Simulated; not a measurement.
# GaS (P6_3/mmc): a many-body input that goes wrong, and its mend

Aim: the G0W0 gap of GaS (P6_3/mmc). The first input has a fault.

Calculated with an electronic-structure code; G0W0 on PBE, plane waves, PAW.

**1. The starting structure**

It takes space group P6_3/mmc (No. 194, hexagonal). Conventional cell: a = 3.585 Å, b = 3.585 Å, c = 15.500 Å, α = 90.00°, β = 90.00°, γ = 120.00°. Nearest to Ga lie 3 S at 2.34 Å and 1 Ga at 2.48 Å. S has 3 Ga at 2.34 Å nearest. Farther neighbours and most contacts between anions are not listed.

The cell and positions come from the Crystallography Open Database and are kept as given unless a step says otherwise. The default PAW set here is soft_2. Its files were made with PBE.

**2. First try**

input.yaml

```yaml
crystal:
  lattice:
    - [3.585, 0.0, 0.0]
    - [-1.7925, 3.1047010726, 0.0]
    - [0.0, 0.0, 15.5]
  atoms:
    - { symbol: Ga, position: [0.3333333333, 0.6666666667, 0.17] }
    - { symbol: Ga, position: [0.6666666667, 0.3333333333, 0.67] }
    - { symbol: Ga, position: [0.3333333333, 0.6666666667, 0.33] }
    - { symbol: Ga, position: [0.6666666667, 0.3333333333, 0.83] }
    - { symbol: S, position: [0.3333333333, 0.6666666667, 0.6] }
    - { symbol: S, position: [0.6666666667, 0.3333333333, 0.1] }
    - { symbol: S, position: [0.3333333333, 0.6666666667, 0.9] }
    - { symbol: S, position: [0.6666666667, 0.3333333333, 0.4] }
kpoints:
  mp_grid: { grid: [6, 6, 2] }
hamiltonian:
  xc: pbe
scf:
  occupations: { method: fixed }
gw:
  n_empty_bands: 4
  ecut_chi: 40
  qp_bands: [v2, c2]
  qp_kpoints: band_edges
  screening: { model: contour_deformation }
```

On the command line:

```console
> dft run input.yaml --threads 3 --pin off --max-ram 92160MiB --backend cuda --events-out ev --progress --plain --runs-dir out --devices 1 --max-vram 13GiB
```

Numbers of over 12 decimals in the logs are rounded to 6 here.

The log of the run:

```text
GPUs: using 1 of 1 available (devices: 1).
Engine: dft, x86_64-unknown-linux-gnu
Pseudopotentials: kind: paw
Pseudopotential: Ga, paw, valence charge 13, recommended cutoff 420 eV (normal), Ga.paw
Pseudopotential: S, paw, valence charge 6, recommended cutoff 420 eV (normal), S.paw
Functional definition: PBE
  parameter kappa = 0.804
  parameter beta = 0.066725
  exchange = pbe_x(kappa = kappa, mu = beta*pi^2/3)
  correlation = pbe_c(beta = beta)
device memory: the entry about to start is reckoned to put 2.5 GiB on a device that reports 71.4 GiB free (of which the cap on the GPU budget leaves the run 13.0 GiB)
GPU FFT provider: cuFFT
GPU libraries: cuBLAS 13.8.2, cuFFT 12.4.0, cuSOLVER 12.3.4
Crystal: 8 atoms, lattice volume = 172.520 Å³
Basis set: ecut = 420 eV, 3333 PW (Γ)
Bands: 46, of which v1, the nominal top of the filled ones, is band 38 counted from 1 (37 counted from 0)
Symmetry: 24 space group operations
Space group: P63/mmc (ITA 194), of the structure as read, at distance tolerance 5.6e-5 Å
k-points: 14 of 72
Non-local potential: Ga, projectors of the file, l = 0: 2, l = 1: 2, l = 2: 3, l = 3: 1
Non-local potential: S, projectors of the file, l = 0: 2, l = 1: 2, l = 2: 2
PAW form: soft (Blöchl's): semilocal exchange-correlation on the pseudo side does not see the compensation charge
PAW one-centre angular grid: Ga, 590 points (default); XC on 64 Gauss nodes
PAW one-centre angular grid: S, 110 points (default); XC on 64 Gauss nodes
Initial density: superposition of atomic densities (neutral atoms: chi_scale 0, normalization atom), corrected by the library's trained network
Initial wavefunctions: pseudopotential atomic-orbital guess
GPU buffer pool allocated for 62208 grid points (all kernels)
GPU transforms: local potential and band sums: pruned to the plane-wave sphere, on 24×24×108
Functional: x = pbe(κ = 0.804, μ = 0.219515), c = pbe(β = 0.066725)
SCF iter   1: F=—  HF=-18745.454838 eV  |F-HF|=—  |Δ(HF+E_count)|=         —  Δρ=1.20e-3  dr2=2.10e-3  ethr=1.77e-3  ⟨swp⟩=4.6  Hψ=2102  notcnv=0  defer=70
preconditioner: auto → Resta (q_TF=auto, 2.380 Å⁻¹)  ε∞=4.0  [insulator: Δε(μ)=1.568 eV  Ē_g=14.161 eV  n_scr=52 (ndim 8)  ℏωp=24.6 eV  f_vac=0.035  ε∞_Penn≈4.0]
SCF iter   2: F=—  HF=-18745.454815 eV  |F-HF|=—  |Δ(HF+E_count)|=   2.31e-5  Δρ=6.25e-4  dr2=4.76e-4  ethr=2.76e-6  ⟨swp⟩=2.1  Hψ=1317  notcnv=0  defer=84
SCF iter   3: F=—  HF=-18745.455231 eV  |F-HF|=—  |Δ(HF+E_count)|=   4.16e-4  Δρ=2.02e-4  dr2=4.98e-5  ethr=6.26e-7  ⟨swp⟩=2.0  Hψ=1149  notcnv=0  defer=84
SCF iter   4: F=—  HF=-18745.455239 eV  |F-HF|=—  |Δ(HF+E_count)|=   7.54e-6  Δρ=7.14e-5  dr2=6.83e-6  ethr=6.55e-8  ⟨swp⟩=2.0  Hψ=1123  notcnv=0  defer=56
SCF iter   5: F=—  HF=-18745.455247 eV  |F-HF|=—  |Δ(HF+E_count)|=   7.89e-6  Δρ=2.30e-5  dr2=1.12e-6  ethr=8.99e-9  ⟨swp⟩=3.0  Hψ=1155  notcnv=0  defer=56
SCF iter   6: F=-18745.455248 eV  HF=-18745.455248 eV  |F-HF|=1.19e-7  |Δ(HF+E_count)|=   1.83e-6  Δρ=6.23e-6  dr2=8.73e-8  ethr=1.32e-10  ⟨swp⟩=7.9  Hψ=2454  notcnv=0
SCF 1 converged in 6 iterations: F = -18745.455248 eV  dr2 = 8.73e-8
[...]
device memory: the entry about to start is reckoned to put 3.1 GiB (of the 3.2 GiB reckoned in all, the device holds 0.1 GiB already) on a device that reports 66.2 GiB free (of which the cap on the GPU budget leaves the run 13.0 GiB)
NSCF: frozen V_eff on 14 k-points
[...]
device memory: the entry about to start is reckoned to put 2.3 GiB on a device that reports 62.3 GiB free (of which the cap on the GPU budget leaves the run 13.0 GiB)
NSCF: frozen V_eff on 14 k-points
G₀W₀ screening: q 1/14
[... further progress lines ...]
SCF converged after 6 iterations
Free energy (F): -18745.455248 eV
Harris-Foulkes:  -18745.455248 eV  (|F-HF|=1.19e-7)
Internal energy: -18745.455248 eV  (E = F + TS)
E sigma→0 (E₀):  -18745.455248 eV
Fermi energy:    6.352174 eV
[...]
eigenvalues of the whole cell's RPA ε∞ on this k-mesh (on a slab, of 1 + 4πα/V) = 3.5475, 5.2790, 5.2790; static W/v taken at q = 0 is 0.195266
  gw.qp_kpoints: band_edges: 12 of 14 stored k-points solved, in 2 passes; an edge of the gap read off the rows below is read off those points alone
    valence top: of the k-points left out ik 9 came nearest to being solved in a further pass, in band 38 (counted from 1, as in the quasiparticle table): it holds the edge there only if its correction is more favourable than any solved in that band by at least 0.824 eV; those differ by 0.276 eV
    conduction bottom: of the k-points left out ik 11 came nearest to being solved in a further pass, in band 39 (counted from 1, as in the quasiparticle table): it holds the edge there only if its correction is more favourable than any solved in that band by at least 0.770 eV; those differ by 0.709 eV
  `?` marks the rows in doubt; gw_qp.tsv's column doubts and the gw_qp event give each row's grounds
    ik  band        ε_KS         Σx   Σc(E_QP)       V_xc       Z   E_QP_lin       E_QP  E_QP is
     0    37      4.9269   -19.2720     2.7886   -16.6147  0.7709     5.0579     5.0583  root
     0    38      6.3522   -17.5461     2.3132   -15.5215  0.7858     6.6393     6.6408  root
     0    39      7.9957   -10.4477    -1.7444   -14.7564  0.8332    10.7172    10.5599  root ?
     0    40      8.6947   -10.5467    -1.9115   -15.0891  0.8239    11.5114    11.3256  root ?
     1    37      5.6258   -16.7470     2.3356   -14.6354  0.7762     5.8486     5.8497  root
     1    38      5.6258   -16.7470     2.3356   -14.6354  0.7762     5.8486     5.8497  root
     1    39      8.4362   -10.8221    -1.7727   -15.1455  0.8258    11.1566    10.9869  root ?
     1    40      8.4362   -10.8221    -1.7727   -15.1455  0.8258    11.1566    10.9869  root ?
     2    37      5.2769   -16.4010     2.4771   -13.9937  0.7725     5.3466     5.3467  root
     2    38      6.1373   -17.4548     2.3798   -15.3321  0.7844     6.3931     6.3943  root
     2    39      9.0819   -10.7743    -1.9482   -15.3865  0.8203    11.9865    11.7459  root ?
     2    40      9.3544   -10.7222    -2.0545   -15.4991  0.8141    12.3164    12.0769  root ?
     3    37      5.7691   -17.1035     2.4286   -14.8602  0.7793     5.9537     5.9545  root
     3    38      5.7691   -17.1035     2.4286   -14.8602  0.7793     5.9537     5.9545  root
     3    39      9.2041   -10.5616    -1.9708   -15.2105  0.8200    12.1226    11.8822  root ?
     3    40      9.2041   -10.5616    -1.9708   -15.2105  0.8200    12.1226    11.8822  root ?
     4    37      5.1575   -16.5467     2.4808   -14.1979  0.7728     5.2891     5.2895  root
     4    38      5.2506   -16.7326     2.4487   -14.3899  0.7767     5.3563     5.3566  root
     4    39      8.1754    -7.4846    -1.7299   -11.4029  0.8405    10.4766    10.3637  root ?
     4    40      8.6183    -9.5794    -1.8887   -13.9890  0.8269    11.3303    11.1392  root ?
     5    37      5.2174   -16.6917     2.4729   -14.3433  0.7745     5.3415     5.3419  root
     5    38      5.2174   -16.6917     2.4729   -14.3433  0.7745     5.3415     5.3419  root
     5    39      8.4153    -7.8626    -1.7589   -11.8637  0.8371    10.7959    10.6574  root ?
     5    40      8.4153    -7.8626    -1.7589   -11.8637  0.8371    10.7959    10.6574  root ?
     6    37      4.1610   -15.6155     2.5719   -13.0073  0.7538     4.1247     4.1247  root
     6    38      4.7147   -16.2099     2.4499   -13.8105  0.7715     4.7652     4.7653  root
[...]
6    40      8.0324    -9.2428    -1.7856   -13.4344  0.8309    10.5751    10.4384  root ?
[...]
7    39      8.1355    -8.2865    -1.7123   -12.1132  0.8323    10.3575    10.2499  root ?
[...]
10    39      8.6691    -8.1321    -1.7402   -11.9505  0.8276    10.8732    10.7473  root ?
    10    40      8.7999    -8.1707    -1.7475   -12.0172  0.8266    11.0387    10.8989  root ?
    12    37      4.3999   -16.0174     2.4494   -13.5868  0.7739     4.4186     4.4186  root
    12    38      4.3999   -16.0174     2.4494   -13.5868  0.7739     4.4186     4.4186  root
    12    39      8.1238    -6.9463    -1.6524   -10.5675  0.8355    10.1788    10.0926  root
    12    40      8.6495    -7.6855    -1.7672   -11.4920  0.8264    10.8206    10.6888  root ?
    13    37      4.5171   -16.6499     2.5802   -14.0947  0.7678     4.5421     4.5421  root
    13    38      4.5171   -16.6499     2.5802   -14.0947  0.7678     4.5421     4.5421  root
    13    39      8.3517    -7.2154    -1.6896   -10.9147  0.8328    10.4657    10.3614  root ?
    13    40      8.3517    -7.2154    -1.6896   -10.9147  0.8328    10.4657    10.3614  root ?
```

Wall time 15 s (1 × NVIDIA H100 80GB HBM3 (shared by 6 runs) with 3 threads of AMD EPYC 7R13 (Zen 3), shared host); peak memory 1.1 GiB; 12 s of CPU time.

**What went wrong?**

The run ended normally, though the input holds a fault or crude settings.

The fault: four empty bands in G0W0. The sums over empty states are cut off almost at the gap, so screening and correlation are far from complete.

It printed a gap of 3.30 eV, which is an artefact of the settings.

**3. A better input**

Now the one-shot GW correction: screening in the RPA, then the self-energy of the levels asked for.

input.yaml: that of step 2 with these lines changed.

```diff
@@ -21,4 +21,4 @@
 gw:
-  n_empty_bands: 4
-  ecut_chi: 40
+  n_empty_bands: 594
+  ecut_chi: 132
   qp_bands: [v2, c2]
```

The log of the run:

```text
GPUs: using 1 of 1 available (devices: 1).
[...]
GPU FFT provider: cuFFT
GPU libraries: cuBLAS 13.8.2, cuFFT 12.4.0, cuSOLVER 12.3.4
Crystal: 8 atoms, lattice volume = 172.520 Å³
Basis set: ecut = 420 eV, 3333 PW (Γ)
Bands: 46, of which v1, the nominal top of the filled ones, is band 38 counted from 1 (37 counted from 0)
Symmetry: 24 space group operations
[...]
k-points: 14 of 72
[...]
GPU buffer pool allocated for 62208 grid points (all kernels)
[...]
SCF iter   1: F=—  HF=-18745.454838 eV  |F-HF|=—  |Δ(HF+E_count)|=         —  Δρ=1.20e-3  dr2=2.10e-3  ethr=1.77e-3  ⟨swp⟩=4.6  Hψ=2102  notcnv=0  defer=70
[...]
SCF iter   6: F=-18745.455248 eV  HF=-18745.455248 eV  |F-HF|=1.19e-7  |Δ(HF+E_count)|=   1.83e-6  Δρ=6.23e-6  dr2=8.73e-8  ethr=1.32e-10  ⟨swp⟩=7.9  Hψ=2454  notcnv=0
SCF 1 converged in 6 iterations: F = -18745.455248 eV  dr2 = 8.73e-8
[...]
0    37      4.9269   -19.2720     1.9638   -16.6147  0.7573     4.2268     4.2335  root
     0    38      6.3522   -17.5461     1.3457   -15.5215  0.7647     5.6684     5.6733  root
     0    39      7.9957   -10.4477    -3.9076   -14.7564  0.7894     8.3982     8.3967  root
     0    40      8.6947   -10.5467    -4.0873   -15.0891  0.7800     9.1521     9.1497  root
     1    37      5.6258   -16.7470     1.4078   -14.6354  0.7634     4.9153     4.9220  root
     1    38      5.6258   -16.7470     1.4078   -14.6354  0.7634     4.9153     4.9220  root
     1    39      8.4362   -10.8221    -3.9116   -15.1455  0.7825     8.8498     8.8481  root
     1    40      8.4362   -10.8221    -3.9116   -15.1455  0.7825     8.8498     8.8481  root
[...]
13    37      4.5171   -16.6499     1.7590   -14.0947  0.7601     3.7107     3.7209  root
    13    38      4.5171   -16.6499     1.7590   -14.0947  0.7601     3.7107     3.7209  root
    13    39      8.3517    -7.2154    -3.5851   -10.9147  0.7923     8.4660     8.4658  root
    13    40      8.3517    -7.2154    -3.5851   -10.9147  0.7923     8.4660     8.4658  root
[key lines of the parts left out:]
SCF converged after 6 iterations
Free energy (F): -18745.455248 eV
Fermi energy:    6.352174 eV
```

Elapsed: 33 s, on 1 × NVIDIA H100 80GB HBM3 (shared by 6 runs) with 3 threads; peak memory 2.4 GiB; 48 s of CPU time.

This step gave:

* bands summed: 632
* RPA ε∞ on this mesh (eigenvalues): 5.327, 6.817, 6.817
* plane waves in the screening matrix: 611
* q-points in the mesh: 72
* G0W0 gap on the mesh: 2.393 eV
* k of the valence top: 0, 0, 0
* k of the conduction bottom: 0, -0.5, 0
* starting gap on the mesh: 1.576 eV
* Z at the valence top: 0.7647
* Z at the conduction bottom: 0.7943
* least direct G0W0 gap on the computed points: 2.723 eV

The gap on the mesh goes from 1.58 eV to 2.39 eV, a correction of +0.82 eV. Between the two edge states, bare exchange in place of the xc potential would open the gap by 5.72 eV, and correlation takes back 4.91 eV.

**4. Results**

| Item | Value |
| --- | --- |
| first try | converged after 15 s |
| better run | G0W0 gap on the mesh 2.39 eV (6×6×2 mesh, 594 empty bands, screening to 132 eV) |

In words: The second run differs in: empty bands and screening cutoff (eV). Bands and cutoff are finite, so the gap is not at the basis limit. The miss can reach some tenths of an eV and take either sign; the mesh is an error of its own. The many-body steps are scalar-relativistic: spin-orbit coupling is not in them.

[Paths, hosts, dates, memory and timing lines, banners, echoed tables and standing remarks are left out of the program output.]

[Logs are printed without paths, hosts, clocks, repeated set-up lines and the standing remarks that a program may print on its own settings, such as how far it seeks lower states.]

[Runs of the session that timed out or met a known fault of the program may be left out.]

[Cells called generated may have been cut or substituted from an entry of the Crystallography Open Database or the Materials Project.]

[Hosts, paths, dates, database ids (printed as entryN), source tags and the programs' standing remarks are cut or masked in the printed files.]
